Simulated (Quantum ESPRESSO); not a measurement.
# The (100) face of fcc Al (8-atom slab): surface electronic structure, part 5 of 5

Aim: the bands that angle-resolved photoemission would see on the (100) face of fcc Al (8-atom slab), and the vacuum level.

What experiments report for this system:
- Work function, clean Al(100): 4.41 eV (quoted literature experimental value). Quoted in “Microstructure, Corrosion and Mechanical Properties of TiC Particles/Al-5Mg Composite Fillers for Tungsten Arc Welding of 5083 Aluminum Alloy”, 2019, pmc:6766326.
- Band energy, surface-state band bottom at Gamma-bar, energy below Fermi level: 2.76 eV (angle-resolved UPS (He I); sputtered and annealed clean single-crystal surface; Band bottom from a parabolic fit to the photoemission dispersion; Table II credits the experimental values to ref. 10). Quoted in “Theoretical analysis of the electronic structure of the stable and metastable c(2x2) phases of Na on Al(001): Comparison with angle-resolved ultra-violet photoemission spectra”, 1998, arxiv:cond-mat/9808012.

Quantum ESPRESSO 7.5; DFT, PBEsol, plane waves, ultrasoft GBRV pseudopotentials, scalar-relativistic.

So far, work function, upper face (eV): step 4 (planar potential and vacuum level) 4.30.

### 6. Bands by layer (continued)

A(k,E), top over k along the path and E. Zero: Fermi level.

Ten even steps from '_' (0.00 eV⁻¹) to '@' (1.55 eV⁻¹), each cell a mean:
```
++**++--::..______::--::__..::..++++--....--==______::--::__
========++--______::..__++++::==++**--::::..::______::....++
****++**::..::__..--::..::::--..==++..::....--::__..--....::
##++==++--__..::::....--..__::--==----::==--....::::....--..
++==++++::__________::::......::..--::..::....________::::..
**##==----__________----::==__..--::..::::++__________--::--
@@====--::..________==--::::--__..==----::--..________==--::
++====....::______::--::..__::==++--..::::--::______::--..__
**==--..::..::..::::....::....::::::::..==::..::..::..::....
++--....__::__::..__----====::::::--====::..::..::....----==
==--::........____::__--__..----::::..::--......__..::__::__
..::..______::----....--::..::++::__==..--..__::----__..--::
__::__::..____________::====::::__..--**::..__________..--==
__..::____..________..--....==::....--::......________..--..
__::__........____::__..++--::--..__--++..__....____::__::++
__..::::..__::::::......----==____::----__::__::::::__....--
____..__..__________..::==++==::::::::--......________..::==
____::......______......--==::....::::..::__..______..__..--
____..::....::__..::....--++------::....__....::__........==
____......__..::::__..::--::::....::____--......::::__..::::
______::__..______........__::--::______..__..______........
______::::__..____..__::..____..________::::__..__......::__
```
Columns: k along the path (Å⁻¹) from 0 to 6.20 (not evenly spaced); rows upwards: E (eV) from -7.7 to 1.61.

A(k,E), middle over k along the path and E. Zero: Fermi level.

Ten even steps from '0' (0.01 eV⁻¹) to '9' (2.42 eV⁻¹), each cell a mean:
```
443321000122000134301240002220
363354000210221334221130002102
453532201320112143111032013111
643540122212101134322311222120
545430000011111113211120000110
666430000021240134121300000213
965310000042222014222200000422
953301000121002452111310001210
544200101111111123214201010111
443100010013331132331100100233
952110000113012233124200001230
221000011012212321312101110121
220110000002331311353100000123
012002000014113211412110000141
010001100201432510351011002024
032110222101233002240102220112
001000000012436221341000000024
002101000000333111222010001013
002110100101353222310101011103
001110021012572113032100210126
002201000011114232001010000111
000120100102201430003201001122
```
Columns: k along the path (Å⁻¹) from 0 to 6.20 (not evenly spaced); rows upwards: E (eV) from -7.7 to 1.61.

Peaks of A(k,E) at the labelled points: for each region the eleven nearest the zero at most, each over 6 % of that point's highest, and the highest may be left out; weight and spread sum the levels within three half widths or 0.3 eV, so near peaks share levels. Peaks of the spectral function, the first 40 of 117 rows:

| point | weight on | E (eV) | A (1/eV) | weight near the peak | rms spread of levels (eV) |
| --- | --- | --- | --- | --- | --- |
| (½,0) | total | -2.88 | 6.923 | 2 | 0 |
| (½,0) | total | -2.5 | 7.047 | 2 | 0 |
| (½,0) | total | -1.86 | 7.465 | 2 | 0 |
| (½,0) | total | -1.54 | 7.812 | 2 | 0 |
| (½,0) | total | -1.12 | 11.57 | 4 | 0.042 |
| (½,0) | total | -0.52 | 7.152 | 2 | 0 |
| (½,0) | total | 0.02 | 7.208 | 2 | 0 |
| (½,0) | total | 0.4 | 7.057 | 2 | 0 |
| (½,0) | total | 1.24 | 6.854 | 2 | 0 |
| (½,0) | total | 1.54 | 3.901 | 1 | 0 |
| (½,0) | top | -2.88 | 0.734 | 0.185 | 0 |
| (½,0) | top | -2.5 | 1.704 | 0.501 | 0 |
| (½,0) | top | -1.86 | 2.193 | 0.633 | 0 |
| (½,0) | top | -1.54 | 1.002 | 0.188 | 0 |
| (½,0) | top | -1.12 | 2.935 | 1.031 | 0.042 |
| (½,0) | top | -0.52 | 1.943 | 0.549 | 0 |
| (½,0) | top | 0.02 | 1.767 | 0.48 | 0 |
| (½,0) | top | 0.4 | 2.142 | 0.619 | 0 |
| (½,0) | top | 1.24 | 1.929 | 0.568 | 0 |
| (½,0) | top | 1.54 | 0.939 | 0.231 | 0 |
| (½,0) | middle | -2.88 | 4.338 | 1.315 | 0 |
| (½,0) | middle | -2.52 | 2.038 | 0.518 | 0 |
| (½,0) | middle | -1.86 | 2.59 | 0.637 | 0 |
| (½,0) | middle | -1.54 | 4.645 | 1.314 | 0 |
| (½,0) | middle | -1.1 | 4.036 | 1.336 | 0.041 |
| (½,0) | middle | -0.52 | 2.706 | 0.762 | 0 |
| (½,0) | middle | 0.02 | 2.242 | 0.609 | 0 |
| (½,0) | middle | 0.4 | 2.431 | 0.693 | 0 |
| (½,0) | middle | 1.24 | 2.115 | 0.617 | 0 |
| (½,0) | middle | 1.54 | 1.113 | 0.278 | 0 |
| Γ | total | -6.66 | 3.221 | 1 | 0 |
| Γ | total | -5.12 | 3.215 | 1 | 0 |
| Γ | total | -3.34 | 3.227 | 1 | 0 |
| Γ | total | -2.26 | 3.217 | 1 | 0 |
| Γ | total | 0.2 | 3.197 | 1 | 0 |
| Γ | top | -6.66 | 0.885 | 0.275 | 0 |
| Γ | top | -5.12 | 0.865 | 0.269 | 0 |
| Γ | top | -3.34 | 1.069 | 0.332 | 0 |
| Γ | top | -2.26 | 1.006 | 0.313 | 0 |
| Γ | top | 0.2 | 0.864 | 0.27 | 0 |

States with weight above 0.08 nearest the zero at (½,0) of the zone, within the window kept, -8.0 to 1.7 eV (levels that the program groups as degenerate share a row):

| E (eV) | weight, total | weight, top | weight, middle |
| --- | --- | --- | --- |
| -2.51 | 2.00 | 0.50 | 0.52 |
| -1.86 | 2.00 | 0.63 | 0.64 |
| -1.55 | 2.00 | 0.19 | 1.31 |
| -1.16 | 2.00 | 0.50 | 0.50 |
| -1.07 | 2.00 | 0.53 | 0.83 |
| -0.52 | 2.00 | 0.55 | 0.76 |
| 0.02 | 2.00 | 0.48 | 0.61 |
| 0.40 | 2.00 | 0.62 | 0.69 |
| 1.24 | 2.00 | 0.57 | 0.62 |
| 1.55 | 1.00 | 0.23 | 0.28 |

States with weight above 0.08 nearest the zero at Γ of the zone, within the window kept, -8.0 to 1.7 eV (levels that the program groups as degenerate share a row):

| E (eV) | weight, total | weight, top | weight, middle |
| --- | --- | --- | --- |
| -7.96 | 1.00 | 0.24 | 0.31 |
| -6.66 | 1.00 | 0.28 | 0.31 |
| -5.12 | 1.00 | 0.27 | 0.43 |
| -3.34 | 1.00 | 0.33 | 0.20 |
| -2.27 | 1.00 | 0.31 | 0.25 |
| 0.19 | 1.00 | 0.27 | 0.40 |

States with weight above 0.08 nearest the zero at (0,½) of the zone, within the window kept, -8.0 to 1.7 eV (levels that the program groups as degenerate share a row):

| E (eV) | weight, total | weight, top | weight, middle |
| --- | --- | --- | --- |
| -6.62 | 2.00 | 0.18 | 1.32 |
| -6.22 | 2.00 | 0.50 | 0.52 |
| -5.55 | 2.00 | 0.62 | 0.65 |
| -4.71 | 2.00 | 0.54 | 0.84 |
| -3.58 | 2.00 | 0.48 | 0.61 |
| -2.32 | 2.00 | 0.55 | 0.63 |
| -0.81 | 2.00 | 0.53 | 0.88 |
| 0.91 | 2.00 | 0.66 | 0.41 |

States with weight above 0.08 nearest the zero at (½,½) of the zone, within the window kept, -8.0 to 1.7 eV (levels that the program groups as degenerate share a row):

| E (eV) | weight, total | weight, top | weight, middle |
| --- | --- | --- | --- |
| -6.62 | 2.00 | 0.18 | 1.32 |
| -6.22 | 2.00 | 0.50 | 0.52 |
| -5.55 | 2.00 | 0.62 | 0.65 |
| -4.71 | 2.00 | 0.54 | 0.84 |
| -3.58 | 2.00 | 0.48 | 0.61 |
| -2.32 | 2.00 | 0.55 | 0.63 |
| -0.81 | 2.00 | 0.53 | 0.88 |
| 0.91 | 2.00 | 0.66 | 0.41 |

### 7. Results

- work function: 4.30 eV

The Fermi level of the (100) face of fcc Al (8-atom slab) lies 4.30 eV below the vacuum. No level with weight over 0.3 between −3.0 and 1.7 eV at the labelled points has over 36 % of its weight in the top region and under 6 % in the middle, the test used here for a surface state; levels near these limits can still be surface states of a thicker slab. At 21.2 eV the valence spectrum has its highest listed peaks within 10.8 eV at 1.4 eV (Al 3s), 2.4 eV (Al 3s), 3.2 eV (Al 3s) and 4.5 eV (Al 3s). At 1486.7 eV the valence spectrum has its highest listed peaks within 11.1 eV at 1.3 eV (Al 3s), 2.4 eV (Al 3s), 3.2 eV (Al 3s), 4.5 eV (Al 3s) and 6.3 eV (Al 3s). The shell named is the one with most of the intensity, cross sections included, not always the one with most states there. In the main run, from 1486.7 eV towards hard X-rays the Al 3s share grows by 10 points, as its cross section falls more slowly with photon energy than those of the shells it gains on. Against experiment, the work function is 4.30 eV here and 4.41 eV measured (quoted in “Microstructure, Corrosion and Mechanical Properties of TiC Particles/Al-5Mg Composite Fillers for Tungsten Arc Welding of 5083 Aluminum Alloy”, 2019, pmc:6766326), 0.11 eV lower in the calculation. Small or evenly spaced maxima in the DOS and spectra can be ripples of the k-mesh or the slab's few quantum-well levels.

Wall times in the study that this comes from, which may hold more runs than are used here (PBEsol, Al, 8 atoms, cutoff 544.2 eV), on shared hosts:

| program | run | k-mesh | hardware | wall time |
| --- | --- | --- | --- | --- |
| Quantum ESPRESSO's pw.x | relaxation of atoms | 14×14×1 | 4 MPI ranks of Arm Neoverse V1 | 6.5 min |
| Quantum ESPRESSO's pw.x | SCF | 18×18×1 | 4 MPI ranks of Arm Neoverse V1 | 92 s |
| Quantum ESPRESSO's pp.x and average.x | post-processing | 18×18×1 | 1 thread of Arm Neoverse V1 | 1.5 s |
| Quantum ESPRESSO's projwfc.x | projections | 18×18×1 | 4 MPI ranks of Arm Neoverse V1 | 1.6 s |
| Quantum ESPRESSO's pw.x | bands at fixed density | – | 4 MPI ranks of Arm Neoverse V1 | 34 s |

Each time is that of one step. Some steps read the files of earlier runs, which need not all be listed here.

[Logs are printed without paths, hosts, clocks, repeated set-up lines and the standing remarks that a program may print on its own settings, such as how far it seeks lower states.]

[Hosts, paths, dates, database ids (printed as entryN), source tags and the programs' standing remarks are cut or masked in the printed files.]

[Maps of the electrostatic potential energy from the unnamed code leave out the sawtooth potential of an applied field or a dipole correction, so their vacuum need not be flat; work functions include it.]
